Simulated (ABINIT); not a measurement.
**TlBr (Pm-3m): G0W0 with ABINIT, start to end**

Aim: the G0W0 gap of TlBr (Pm-3m) on PBE with spin-orbit coupling, step by step.

Calculated with ABINIT 10.8.3; PBE and many-body steps on it, plane waves.

### 1. The structure

The structure is cubic, space group Pm-3m (No. 221). Conventional cell: a = 3.980 Å, b = 3.980 Å, c = 3.980 Å, α = 90.00°, β = 90.00°, γ = 90.00°. Tl has 8 Br at 3.45 Å nearest. Br has 8 Tl at 3.45 Å nearest. Farther neighbours and most contacts between anions are not listed.

The cell and positions come from the Crystallography Open Database and are kept as given unless a step says otherwise.

### 2. Ground state

This step: ABINIT 10.8.3; DFT, PBE with spin-orbit coupling, plane waves, norm-conserving pseudopotentials.

The ground-state density comes first.

run.abi

```
acell 3*1.0 Angstrom
rprim 
  3.980000000000 0.000000000000 0.000000000000
  0.000000000000 3.980000000000 0.000000000000
  0.000000000000 0.000000000000 3.980000000000
ntypat 2
znucl 81 35
natom 2
typat 1 2
xred 
  0.000000000000 0.000000000000 0.000000000000
  0.500000000000 0.500000000000 0.500000000000
pp_dirpath "pseudos"
pseudos "Tl.upf, Br.upf"
ecut 34
nspinor 2
ngkpt 4 4 4
nshiftk 1
shiftk 0 0 0
kptopt 1
chksymbreak 0
nband 48
occopt 1
tolvrs 1e-10
nstep 60
prtwf 0
optforces 0
optstress 0
indata_prefix "in"
outdata_prefix "out"
tmpdata_prefix "tmp"
```

The run is started by

```sh
OMP_NUM_THREADS=1 mpirun -n 8 abinit run.abi > log
```

Numbers of over 12 decimals in the logs are rounded to 6 here.

The program printed:

```text
.Version 10.8.3 of ABINIT. v10.8.2 released Aug 2026.

 Symmetries : space group Pm -3 m (#221); Bravais cP (primitive cubic)
================================================================================
 Values of the parameters that define the memory need of the present run
     intxc =       0    ionmov =       0      iscf =       7    lmnmax =      18
     lnmax =      18     mgfft =      40  mpssoang =       5    mqgrid =    3001
     natom =       2  nloc_mem =       1    nspden =       1   nspinor =       2
    nsppol =       1      nsym =      48    n1xccc =    2501    ntypat =       2
    occopt =       1   xclevel =       2
-    mband =          48        mffmem =           1         mkmem =           2
       mpw =        4068          nfft =       64000          nkpt =          10
================================================================================
  Rough estimation (10% accuracy) of disk space for files :
================================================================================

--------------------------------------------------------------------------------
------------- Echo of variables that govern the present computation ------------
--------------------------------------------------------------------------------
 -outvars: echo values of preprocessed input variables --------
            acell      1.8897261259E+00  1.8897261259E+00  1.8897261259E+00 Bohr

      chksymbreak           0
             ecut      3.40000000E+01 Hartree
-          fftalg         312

              ixc     -101130
              kpt      0.00000000E+00  0.00000000E+00  0.00000000E+00
                       2.50000000E-01  0.00000000E+00  0.00000000E+00
                       5.00000000E-01  0.00000000E+00  0.00000000E+00
                       2.50000000E-01  2.50000000E-01  0.00000000E+00
                       5.00000000E-01  2.50000000E-01  0.00000000E+00
                       5.00000000E-01  5.00000000E-01  0.00000000E+00
                       2.50000000E-01  2.50000000E-01  2.50000000E-01
                       5.00000000E-01  2.50000000E-01  2.50000000E-01
                       5.00000000E-01  5.00000000E-01  2.50000000E-01
                       5.00000000E-01  5.00000000E-01  5.00000000E-01
         kptrlatt        4    0    0      0    4    0      0    0    4
          kptrlen      3.00844399E+01
P           mkmem           2
            natom           2
            nband          48
            ngfft          40      40      40
             nkpt          10
          nspinor           2
            nstep          60
             nsym          48
           ntypat           2
              occ      1.000000  1.000000  1.000000  1.000000  1.000000  1.000000
                       1.000000  1.000000  1.000000  1.000000  1.000000  1.000000
                       1.000000  1.000000  1.000000  1.000000  1.000000  1.000000
                       1.000000  1.000000  1.000000  1.000000  1.000000  1.000000
                       1.000000  1.000000  1.000000  1.000000  1.000000  1.000000
                       1.000000  1.000000  1.000000  1.000000  1.000000  1.000000
                       1.000000  1.000000  0.000000  0.000000  0.000000  0.000000
                       0.000000  0.000000  0.000000  0.000000  0.000000  0.000000
        optforces           0
        optstress           0
            prtwf           0
            rprim      3.9800000000E+00  0.0000000000E+00  0.0000000000E+00
                       0.0000000000E+00  3.9800000000E+00  0.0000000000E+00
[...]
spgroup         221

           tolvrs      1.00000000E-10

             xred      0.0000000000E+00  0.0000000000E+00  0.0000000000E+00
[...]
znucl       81.00000   35.00000

================================================================================

 chkinp: Checking input parameters for consistency.

================================================================================
== DATASET  1 ==================================================================
-   mpi_nproc: 8, omp_nthreads: 1 (-1 if OMP is not activated)
-    --> not optimal distribution: autoparal keyword recommended in input file <--

--- !DatasetInfo
iteration_state: {dtset: 1, }
dimensions: {natom: 2, nkpt: 10, mband: 48, nsppol: 1, nspinor: 2, nspden: 1, mpw: 4068, }
cutoff_energies: {ecut:  34.0, pawecutdg:  -1.0, }
electrons: {nelect:   3.80000000E+01, charge:   0.00000000E+00, occopt:   1.00000000E+00, tsmear:   1.00000000E-02, }

 Real(R)+Recip(G) space primitive vectors, cartesian coordinates (Bohr,Bohr^-1):
 R(1)=  7.5211100  0.0000000  0.0000000  G(1)=  0.1329591  0.0000000  0.0000000
 R(2)=  0.0000000  7.5211100  0.0000000  G(2)=  0.0000000  0.1329591  0.0000000
 R(3)=  0.0000000  0.0000000  7.5211100  G(3)=  0.0000000  0.0000000  0.1329591
 Unit cell volume ucvol=  4.2544735E+02 bohr^3
 Angles (23,13,12)=  9.00000000E+01  9.00000000E+01  9.00000000E+01 degrees

 getcut: wavevector=  0.0000  0.0000  0.0000  ngfft=  40  40  40
         ecut(hartree)=     34.000   => boxcut(ratio)=   2.02616

--- Pseudopotential description ------------------------------------------------
- Tl Generated using ONCVPSP code by D. R. Hamann
- 81.00000  21.00000  180507                  znucl, zion, pspdat
12 -101130 2 -1 2130                          pspcod,pspxc,lmax,lloc,mmax
     nproj     2     4     4     0
     spin-orbit psp
        nprojso     4     4     0
  pspatm : epsatm=   25.89585144
         --- l  ekb(1:nproj) -->
[...]
1    7.636031    1.323770    0.007350    0.002786
             2    3.910244    0.556719    0.001370    0.000086
  spin-orbit 1    1.448340   -0.382073    0.091366   -0.016378
  spin-orbit 2    0.176669   -0.062355    0.016968   -0.000612
 pspatm: atomic psp has been read  and splines computed

- Br Generated using ONCVPSP code by D. R. Hamann
- 35.00000  17.00000  180506                  znucl, zion, pspdat
12 -101130 2 -1 1110                          pspcod,pspxc,lmax,lloc,mmax
     nproj     2     3     2     0
     spin-orbit psp
        nprojso     4     3     0
  pspatm : epsatm=   32.01374315
         --- l  ekb(1:nproj) -->
[...]
1    5.494348    0.996687    0.011796
             2   -9.088878   -4.053638
  spin-orbit 1    0.454428   -0.253788    0.061449   -0.000653
  spin-orbit 2    0.018228    0.011893   -0.000059
 pspatm: atomic psp has been read  and splines computed

   2.20056459E+03                                ecore*ucvol(ha*bohr**3)
--------------------------------------------------------------------------------

_setup2: Arith. and geom. avg. npw (full set) are    4030.359    4030.330

================================================================================

--- !BeginCycle
iteration_state: {dtset: 1, }
solver: {iscf: 7, nstep: 60, nline: 4, wfoptalg: 0, }
tolerances: {tolvrs: 1.00E-10, }

     iter   Etot(hartree)      deltaE(h)  residm     vres2
 ETOT  1  -327.04966240411    -3.270E+02 3.433E-01 9.802E+01
 ETOT  2  -327.29575842514    -2.461E-01 1.201E-02 8.237E+00
 ETOT  3  -327.29805267555    -2.294E-03 1.006E-03 1.844E-01
 ETOT  4  -327.29809627734    -4.360E-05 1.189E-03 7.185E-02
 ETOT  5  -327.29810565969    -9.382E-06 8.319E-04 1.867E-03
 ETOT  6  -327.29810640426    -7.446E-07 4.763E-04 5.766E-05
 ETOT  7  -327.29810641312    -8.854E-09 9.306E-04 4.982E-07
 ETOT  8  -327.29810641319    -7.259E-11 3.776E-04 1.151E-08
 ETOT  9  -327.29810641321    -1.705E-11 7.426E-04 5.511E-10
 ETOT 10  -327.29810641320     5.969E-12 3.116E-04 1.655E-11

 At SCF step   10       vres2   =  1.65E-11 < tolvrs=  1.00E-10 =>converged.

--- !ResultsGS
iteration_state: {dtset: 1, }
comment   : Summary of ground state results
lattice_vectors:
- [  7.5211100,   0.0000000,   0.0000000, ]
- [  0.0000000,   7.5211100,   0.0000000, ]
- [  0.0000000,   0.0000000,   7.5211100, ]
lattice_lengths: [   7.52111,    7.52111,    7.52111, ]
lattice_angles: [ 90.000,  90.000,  90.000, ] # degrees, (23, 13, 12)
lattice_volume:   4.2544735E+02
convergence: {deltae:  5.969E-12, res2:  1.655E-11, residm:  3.116E-04, diffor:  0.000E+00, }
etotal    :  -3.27298106E+02
entropy   :   0.00000000E+00
fermie    :   1.42286540E-01
cartesian_stress_tensor: null
pressure_GPa: null
xred      :
- [  0.0000E+00,   0.0000E+00,   0.0000E+00, Tl]
- [  5.0000E-01,   5.0000E-01,   5.0000E-01, Br]
cartesian_forces: null
force_length_stats: {min: null, max: null, mean: null, }

 Integrated electronic density in atomic spheres:
 ------------------------------------------------
 Atom  Sphere_radius  Integrated_density
    1        2.00000         17.32134534
    2        2.00000         14.18948829
================================================================================

 ----iterations are completed or convergence reached----

 Mean square residual over all n,k,spin=   17.226E-07; max=  31.164E-05
 reduced coordinates (array xred) for    2 atoms
       0.000000000000      0.000000000000      0.000000000000
       0.500000000000      0.500000000000      0.500000000000
 rms dE/dt=  0.0000E+00; max dE/dt=  0.0000E+00; dE/dt below (all hartree)
    1       0.000000000000      0.000000000000      0.000000000000
    2       0.000000000000      0.000000000000      0.000000000000

 cartesian coordinates (angstrom) at end:
    1      0.000000     0.000000     0.000000
    2      1.990000     1.990000     1.990000
 length scales=  1.889726125908  1.889726125908  1.889726125908 bohr
              =  1.000000000000  1.000000000000  1.000000000000 angstroms
 prteigrs : about to open file out_EIG
 Fermi (or HOMO) energy (hartree) =   0.14229   Average Vxc (hartree)=  -0.34840
 Eigenvalues (hartree) for nkpt=  10  k points:
 kpt#   1, nband= 48, wtk=  0.01563, kpt=  0.0000  0.0000  0.0000 (reduced coord)
  -4.45519   -4.45519   -2.99423   -2.99423   -2.25151   -2.25151   -2.25151   -2.25151
  -2.06867   -2.06867   -2.06867   -2.06867   -2.02881   -2.02881   -2.02881   -2.02881
  -2.02881   -2.02881   -0.36453   -0.36453   -0.27400   -0.27400   -0.27400   -0.27400
  -0.19503   -0.19503   -0.19503   -0.19503   -0.19066   -0.19066   -0.02908   -0.02908
   0.07843    0.07843    0.09885    0.09885    0.09885    0.09885    0.34922    0.34922
   0.39910    0.39910    0.39910    0.39910    0.42845    0.42845    0.42845    0.42845
 prteigrs : prtvol=0 or 1, do not print more k-points.

--- !EnergyTerms
iteration_state     : {dtset: 1, }
comment             : Components of total free energy in Hartree
kinetic             :  1.32560481669857E+02
hartree             :  9.20772307419191E+01
xc                  : -5.73158431363687E+01
Ewald energy        : -1.75759259554774E+02
psp_core            :  5.17235474085144E+00
local_psp           : -2.81724082184309E+02
non_local_psp       : -4.23089886903770E+01
total_energy        : -3.27298106413200E+02
total_energy_eV     : -8.90623519118778E+03
band_energy         : -4.68432866971599E+01

== END DATASET(S) ==============================================================
================================================================================

 -outvars: echo values of variables after computation  --------
           etotal     -3.2729810641E+02
            nband          48
             nkpt          10
          spgroup         221
 [... the other variables as echoed above ...]

 Calculation completed.
```

Wall time 67 s (8 MPI ranks of AMD EPYC 7R43, shared host); peak memory 0.7 GiB.

Numbers from this step:

```
total energy               : -8906.2352 eV
gap                        : 1.240 eV
k of the valence top       : 0.5, 0, 0
k of the conduction bottom : 0.5, 0.5, 0.5
least direct gap           : 1.642 eV
```

The gap is indirect, with the least direct gap 0.40 eV higher.

[end of part 1 of 3]

[Paths, hosts, dates, memory and timing lines, banners, echoed tables and standing remarks are left out of the program output.]

[Logs are printed without paths, hosts, clocks, repeated set-up lines and the standing remarks that a program may print on its own settings, such as how far it seeks lower states.]

[Runs of the session that timed out or met a known fault of the program may be left out.]

[Hosts, paths, dates, database ids (printed as entryN), source tags and the programs' standing remarks are cut or masked in the printed files.]

[G0W0 gaps are taken among the corrected bands and points alone; a level outside them can change the order at an edge.]

[Where the unnamed code stands beside ABINIT at settings called matched, ABINIT's density can come from a denser mesh and the files from another edition; pairs whose starting gaps differed by over 0.03 eV were left out, so agreement reads better than it is.]
